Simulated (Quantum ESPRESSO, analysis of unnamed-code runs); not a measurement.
### Migration in HfO2 (P2_1/c): V_O hop (2.8 Å), charge 0 (Quantum ESPRESSO)

The cell holds 47 atoms: 16 Hf and 31 O. Cell: a = 9.411 Å, b = 8.427 Å, c = 9.411 Å, α = 110.9°, β = 113.5°, γ = 108.4°. It derives from HfO2 (space group P2_1/c). Nearest the centre at fractional (0.582, 0.669, 0.842): O38 at 1.25 Å, Hf10 at 1.54 Å, O34 at 2.33 Å, O31 at 2.53 Å, O32 at 2.59 Å, Hf8 at 2.62 Å, Hf4 at 2.64 Å, Hf16 at 2.64 Å.

| Item | Value |
| --- | --- |
| method | Quantum ESPRESSO plane-wave DFT, PBEsol, GBRV 1.5 PBEsol potentials; relaxation of all atoms of a defect supercell (and 1 further level or step) |
| program | Quantum ESPRESSO 7.5 |
| settings of one run | cutoff 489.805 eV, 193 bands, potential files O: o_pbesol_v1.2.uspp.F.UPF, Hf: hf_pbesol_v1.uspp.F.UPF, valence O: 6.0, Hf: 12.0 e, potential kinds O: us, Hf: us, k points zone centre |
| cost | 3 runs, 48 min in all on 4 MPI ranks of Arm Neoverse V1, shared host (the runs of this entry) |
| notes | The program’s warnings: negative rho. Keep in mind: sampling at the zone centre alone can move energies of charged and open-shell states by tenths of an eV or more in cells of this size; periodic copies of the defect are only 8.4 Å apart; spin–orbit coupling, which can matter with heavy atoms, is left out. The cutoff of 36 Ry is under the 40 Ry advised for these potentials. |
| barrier forward | 1.51 eV |
| barrier backward | 1.51 eV |
| end less start | 0.00 eV |
| hop length | 2.64 Å |
| band iterations, as the log counts them | 21 |

The top of the band lies 1.51 eV above the start and 1.51 eV above the end. With an assumed prefactor of 1e13 per second it gives one hop a second along this one path at about 590 K; whether such hops link up through the crystal wasn't checked.

[Hosts, paths, dates, database ids (printed as entryN), source tags and the programs' standing remarks are cut or masked in the printed files.]
